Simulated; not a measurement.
**Mg_Th in ThCl4 (I4_1/amd): charge-transition levels**

Aim: at which Fermi levels does Mg_Th in ThCl4 (I4_1/amd) change its charge? The model is a cell of 80 host atoms with 1 Th taken out and 1 Mg put in.

Method: place-levels on PBEsol runs: charge-transition levels and formation energies with image-charge correction and potential alignment at the atomic sites; PAW set soft_1.

### 1. Starting point

The cell holds 80 atoms: 15 Th, 64 Cl and 1 Mg. Cell: a = 14.105 Å, b = 14.105 Å, c = 14.105 Å, α = 106.4°, β = 106.4°, γ = 115.8°. It derives from ThCl4 (space group I4_1/amd). Nearest the centre at fractional (0.500, 0.500, 0.500): Mg72 at 0.00 Å, Cl75 at 2.71 Å, Cl9 at 2.71 Å, Cl48 at 2.71 Å, Cl53 at 2.71 Å, Cl10 at 2.89 Å, Cl76 at 2.89 Å, Cl14 at 2.89 Å.

Structure file:

```xyz
80
Lattice="-8.4479 8.4479 7.4973 8.4479 -8.4479 7.4973 8.4479 8.4479 -7.4973" Properties=species:S:1:pos:R:3 pbc="T T T"
Th    0.0000    4.2239    1.8743
Th    0.0000    0.0000    0.0000
Cl    4.2239   -1.5671    3.2005
Cl    1.5671    0.0000    5.0748
Cl    2.6568    0.0000    0.5482
Cl    0.0000    1.5671    2.4225
Cl    4.2239    2.6568   -1.3261
Cl    5.7911    0.0000    0.5482
Cl    4.2239    1.5671    3.2005
Cl    2.6568    4.2239    1.3261
Th    4.2239    8.4479   -1.8743
Th    4.2239    4.2239   -3.7487
Cl    8.4479    2.6568   -0.5482
Cl    5.7911    4.2239    1.3261
Cl    6.8807    4.2239   -3.2005
Cl    4.2239    5.7911   -1.3261
Cl    8.4479    6.8807   -5.0748
Cl   10.0150    4.2239   -3.2005
Cl    8.4479    5.7911   -0.5482
Cl    6.8807    8.4479   -2.4225
Th    4.2239    0.0000    5.6230
Th    4.2239   -4.2239    3.7487
Cl    8.4479   -5.7911    6.9491
Cl    5.7911   -4.2239    8.8235
Cl    6.8807   -4.2239    4.2969
Cl    4.2239   -2.6568    6.1712
Cl    8.4479   -1.5671    2.4225
Cl   10.0150   -4.2239    4.2969
Cl    8.4479   -2.6568    6.9491
Cl    6.8807    0.0000    5.0748
Th    8.4479    4.2239    1.8743
Th    8.4479    0.0000    0.0000
Cl   12.6718   -1.5671    3.2005
Cl   10.0150    0.0000    5.0748
Cl   11.1046    0.0000    0.5482
Cl    8.4479    1.5671    2.4225
Cl   12.6718    2.6568   -1.3261
Cl   14.2389    0.0000    0.5482
Cl   12.6718    1.5671    3.2005
Cl   11.1046    4.2239    1.3261
Th   -4.2239    8.4479    5.6230
Th   -4.2239    4.2239    3.7487
Cl    0.0000    2.6568    6.9491
Cl   -2.6568    4.2239    8.8235
Cl   -1.5671    4.2239    4.2969
Cl   -4.2239    5.7911    6.1712
Cl    0.0000    6.8807    2.4225
Cl    1.5671    4.2239    4.2969
Cl    0.0000    5.7911    6.9491
Cl   -1.5671    8.4479    5.0748
Th    0.0000   12.6718    1.8743
Th    0.0000    8.4479    0.0000
Cl    4.2239    6.8807    3.2005
Cl    1.5671    8.4479    5.0748
Cl    2.6568    8.4479    0.5482
Cl    0.0000   10.0150    2.4225
Cl    4.2239   11.1046   -1.3261
Cl    5.7911    8.4479    0.5482
Cl    4.2239   10.0150    3.2005
Cl    2.6568   12.6718    1.3261
Th    0.0000    4.2239    9.3717
Th    0.0000    0.0000    7.4973
Cl    4.2239   -1.5671   10.6978
Cl    1.5671    0.0000   12.5721
Cl    2.6568    0.0000    8.0455
Cl    0.0000    1.5671    9.9199
Cl    4.2239    2.6568    6.1712
Cl    5.7911    0.0000    8.0455
Cl    4.2239    1.5671   10.6978
Cl    2.6568    4.2239    8.8235
Th    4.2239    8.4479    5.6230
Mg    4.2239    4.2239    3.7487
Cl    8.4479    2.6568    6.9491
Cl    5.7911    4.2239    8.8235
Cl    6.8807    4.2239    4.2969
Cl    4.2239    5.7911    6.1712
Cl    8.4479    6.8807    2.4225
Cl   10.0150    4.2239    4.2969
Cl    8.4479    5.7911    6.9491
Cl    6.8807    8.4479    5.0748
```

Screening for the image-charge correction: ε∞ = (4.05, 4.05, 3.65), ε0 = (11.69, 11.69, 6.61), from a response run on this crystal (DFPT, PBEsol) at that run's own cell.

The cell's shortest repeat is 14.1 Å.

### 2. What was run first

Levels follow from differences of total energies between charge states, each relaxed by itself.

Each atom starts 0.05 Å or so off its site in a random direction: a symmetric start keeps its symmetry, and would miss off-centre moves and Jahn–Teller distortions. Forces are taken at the zone centre alone. The cell holds 2 electrons more than the neutral one, with a uniform background that keeps it neutral on the whole.

One state's input; the others differ in charge, spin, start and seed, and in occupations where the table says so.

Input file qm2.relax/input.yaml:

```yaml
crystal:
  lattice:
    - [-4.22392626, 4.22392626, 3.74866518]
    - [4.22392626, -4.22392626, 3.74866518]
    - [4.22392626, 4.22392626, -3.74866518]
  atoms:
    - { symbol: Th, position: [0.75, 0.25, 0.5] }
    - { symbol: Th, position: [0.0, 0.0, 0.0] }
    - { symbol: Cl, position: [0.241373, 0.92688, 0.314493] }
    - { symbol: Cl, position: [0.67688, 0.862387, 0.185507] }
    - { symbol: Cl, position: [0.07312, 0.387613, 0.314493] }
    - { symbol: Cl, position: [0.508627, 0.32312, 0.185507] }
    - { symbol: Cl, position: [0.137613, 0.32312, 0.814493] }
    - { symbol: Cl, position: [0.07312, 0.758627, 0.685507] }
    - { symbol: Cl, position: [0.612387, 0.92688, 0.685507] }
    - { symbol: Cl, position: [0.67688, 0.491373, 0.814493] }
  supercell: [2, 2, 2]
  defects: [{ substitution: { at: 71, symbol: Mg } }]
total_charge: -2
basis:
  ecutwfc: 420
  xc_grid: 2
hamiltonian:
  xc: pbesol
  pseudopotentials: { kind: paw, paw: { folder: soft_1 }, xc_functional: pbe }
kpoints:
  mp_grid: { grid: [1, 1, 1] }
scf:
  occupations: { method: fixed }
  max_iter: 60
output:
  forces: true
  charged_corrections:
    epsilon: [4.05, 4.05, 3.65]
    static_epsilon: [11.69, 11.69, 6.61]
    defect_position: [0.5, 0.5, 0.5]
relax:
  f_tol: 0.02
  max_steps: 60
  random_displacement: { amplitude: 0.05, seed: 1329 }
checkpoint:
  write: "../qm2.relax.run"
  compress: false
  write_wavefunctions: true
  write_every: 100000
```

The run is started by

```bash
$ dft run input.yaml --threads 8 --pin off --max-ram 17899MiB --backend cpu --events-out ev --progress --plain --runs-dir out
```

Defect states can disperse in a cell of this size, so the energy is taken again at a 2×2×2 shifted mesh, on the relaxed structure.

The run of this state that the levels use, under PBEsol:

Input file qm2.semi/input.yaml:

```yaml
crystal:
  checkpoint: "../qm2.relax.run"
  host: checkpoint
total_charge: -2
basis:
  ecutwfc: 420
  xc_grid: 2
hamiltonian:
  xc: pbesol
  pseudopotentials: { kind: paw, paw: { folder: soft_1 }, xc_functional: pbe }
kpoints:
  mp_grid: { grid: [2, 2, 2], shift: [0.5, 0.5, 0.5] }
scf:
  occupations: { method: fermi_dirac, width: 0.01 }
  max_iter: 60
output:
  forces: true
  charged_corrections:
    epsilon: [4.05, 4.05, 3.65]
    static_epsilon: [11.69, 11.69, 6.61]
    defect_position: [0.5, 0.5, 0.5]
  eigenvalues: true
  eigenstates: { localisation: true }
  populations: true
checkpoint:
  read: "../qm2.relax.run"
  write: "../qm2.semi.run"
  compress: false
  write_wavefunctions: false
  write_every: 100000
```

Relaxations under PBEsol at the zone centre alone; times on 8 threads of Intel Xeon Platinum 8559C (Emerald Rapids), shared host:

| charge | moment (μB) | occupations | outcome | steps | largest displacement against the far atoms (Å) | time |
| --- | --- | --- | --- | --- | --- | --- |
| −2 | 0 | fixed | converged | 16 | 0.64 | 1.7 min |
| −1 | 1 | fixed | not converged | - | - | 61 s |
| −1 | 1 | fermi-dirac | converged | 22 | 0.78 | 7.5 min |
| 0 | 0 | fixed | converged | 14 | 0.67 | 2.1 min |
| 0 | 2 | fixed | not converged | - | - | 63 s |
| 0 | 2 | fermi-dirac | converged | 23 | 0.84 | 8 min |

Single points under PBEsol at a 2×2×2 shifted mesh; times on 8 threads of Intel Xeon Platinum 8559C (Emerald Rapids), shared host:

| charge | moment (μB) | occupations | outcome | time |
| --- | --- | --- | --- | --- |
| −2 | 0 | fermi-dirac | converged | 78 s |
| −1 | 1 | fermi-dirac | converged | 3.3 min |
| 0 | 0 | fermi-dirac | converged | 2.5 min |
| 0 | 2 | fermi-dirac | converged | 3.4 min |

Distances (Å) from Mg72 to the nearest atoms after relaxation with PBEsol:

| charge | moment (μB) | 1. | 2. | 3. | 4. | 5. | 6. |
| --- | --- | --- | --- | --- | --- | --- | --- |
| −2 | 0 | Cl 2.51 | Cl 2.51 | Cl 2.61 | Cl 2.61 | Cl 2.63 | Cl 2.64 |
| −1 | 1 | Cl 2.41 | Cl 2.55 | Cl 2.56 | Cl 2.62 | Cl 2.64 | Cl 2.69 |
| 0 | 0 | Cl 2.50 | Cl 2.50 | Cl 2.58 | Cl 2.58 | Cl 2.59 | Cl 2.60 |
| 0 | 2 | Cl 2.51 | Cl 2.51 | Cl 2.55 | Cl 2.56 | Cl 2.62 | Cl 2.63 |

### 3. Levels against the band edges, PBEsol

A charged cell interacts with its images and the background, and its potential has another zero than the host's. place-levels removes the first by a point-charge model, screened by the static dielectric constant since the ions have relaxed around the charge, and the second by comparing potentials at atoms far from the defect.

The host is a run of the defect-free crystal in the same cutoffs, grids and k-points, so that basis and sampling errors cancel in part in the differences. The host is run in a cell of 10 atoms on a matching mesh. Its band edges are searched through the zone by a band path, so the gap is smaller than, or equal to, that on the mesh.

Input file levels.semi.yaml:

```yaml
host:
  run: host.semi.run
states: [qm2.semi.run, qm1_M1.semi.run, q0.semi.run, q0_M2.semi.run]
geometry_from:
  qm2.semi.run: qm2.relax.run
  qm1_M1.semi.run: qm1_M1.relax_smeared.run
  q0.semi.run: q0.relax.run
  q0_M2.semi.run: q0_M2.relax_smeared.run
  host.semi.run: host.relax.run
```

The run is started by

```bash
$ dft place-levels levels.semi.yaml -- --threads 8 --pin off --max-ram 17899MiB
```

Numbers of over 12 decimals in the logs are rounded to 6 here.

Output:

```text
[... repeated set-up lines and file paths are left out, and long positions are rounded to six places ...]
(0/-1) 0.273 eV above the valence edge, 3.454 eV under the conduction edge
(-1/-2) 0.659 eV above the valence edge, 3.069 eV under the conduction edge
  edges by pbesol, gap 3.728 eV; the host is sampled to repeats of 29.99 Å
  the defect's cells are sampled to repeats of 29.99 Å, like sampling
  charge 0: +0.000 eV for its dipole among its images, +0.000 omitted
  charge -1: -265889.9038 eV with its correction of +0.372 eV, at epsilon [11.69, 11.69, 6.61], aligned at sites: -0.2054 eV, mean over 35 atomic sites at or beyond 7.05 Å from the defect at [0.5000, 0.5000, 0.5000], with +0.000000 for the charge's moments [...]
  charge -2: -265885.0744 eV with its correction of +1.021 eV, at epsilon [11.69, 11.69, 6.61], aligned at sites: -0.1766 eV, mean over 35 atomic sites at or beyond 7.05 Å from the defect at [0.5000, 0.5000, 0.5000], with +0.000000 for the charge's moments [...]
  charge 0: states[2] (q0.semi.run) stands 0.210 eV higher, with a moment of 0.00 μB against 2.00
  states[2] (q0.semi.run): levels filled in part (TS 0.014 eV): its energy is of no whole electron's
  of states[3] (q0_M2.semi.run): its displacements don't fall off away from the defect: farther atoms stand 0.075 Å off the host's places. [...]
  of states[1] (qm1_M1.semi.run): how wide its charge is, is not read beside other atoms or cores, and a band state would take no correction. [...]
  of states[0] (qm2.semi.run): how wide its charge is, is not read beside other atoms or cores, and a band state would take no correction. [...]
```

Elapsed: 0.21 s, on 8 threads of Intel Xeon Platinum 8559C (Emerald Rapids), shared host.

Levels between the charges placed, in eV above the valence top:

|  | gap (eV) | (0/−1) | (−1/−2) |
| --- | --- | --- | --- |
| PBEsol | 3.73 | 0.27 | 0.66 |

Corrections by state:

| charge | moment (μB) | image terms and alignment (eV) | band filling (eV) | ε used | over the lowest of its charge, as the program ranks them, band filling apart (eV) |
| --- | --- | --- | --- | --- | --- |
| 0 | 2.0 | 0.000 | - | - | 0.000 |
| −1 | 1.0 | 0.372 | - | principal values (6.61, 11.69, 11.69) | 0.000 |
| −2 | 0.0 | 1.021 | - | principal values (6.61, 11.69, 11.69) | 0.000 |
| 0 | 0.0 | 0.000 | - | - | 0.210 |

From the program's caveats on the states, each cut to its opening words:

- charge 0 (2 μB): its displacements don't fall off away from the defect: farther atoms stand 0.075 Å off the host's places
- charge −1 (1 μB), −2: how wide its charge is, is not read beside other atoms or cores, and a band state would take no correction
- charge −1 (1 μB): its displacements don't fall off away from the defect: farther atoms stand 0.056 Å off the host's places
- charge −2: its displacements don't fall off away from the defect: farther atoms stand 0.026 Å off the host's places

### 4. Outcome

| Property | Result |
| --- | --- |
| gap of the host | 3.73 eV (PBEsol) |
| level (0/minus 1) | 0.27 eV above the valence top |
| level (minus 1/minus 2) | 0.66 eV above the valence top |
| lowest of the charges placed, just above the valence top (0.02 eV) | 0 |
| lowest of the charges placed, just below the conduction bottom (0.02 eV) | −2 |

Of the charges placed (−2, −1 and 0), the lowest changes at 0.27 eV (0/−1) and 0.66 eV (−1/−2) above the valence top, in a gap of 3.73 eV. (0/−1) lies nearer to a band edge than the share of the finite-size correction in it (0.37 eV), and that correction holds for a localised charge alone. Charges above 0 and below −2 were not placed, so these runs say nothing of levels that involve them. States placed: 0 at 2 μB and 0 μB; −1 at 1 μB; −2 at 0 μB. Other spin states or structures, where not listed, weren't placed. At charge 0 the atom put in ends up to 0.8 Å from its starting place, so the name tells the start alone and the levels can join different sites. Keep in mind: PBEsol makes the gap too small and tends to spread out bound carriers; spin–orbit coupling, which can matter with heavy atoms, is left out; force components of up to 0.17 eV/Å remain in a run at the final settings.

[Logs are printed without paths, hosts, clocks, repeated set-up lines and the standing remarks that a program may print on its own settings, such as how far it seeks lower states.]

[Hosts, paths, dates, database ids (printed as entryN), source tags and the programs' standing remarks are cut or masked in the printed files.]

[Where a table of states has a column of steps, it counts the stored structures, which are thinned; the runs took as many ionic steps or more.]

[A defect's name tells the site on which it was built; relaxed atoms can leave that site.]

[For some hosts the program warned that the k-mesh of the response run may be too coarse for force constants and the static dielectric constant; such warnings are not shown here.]
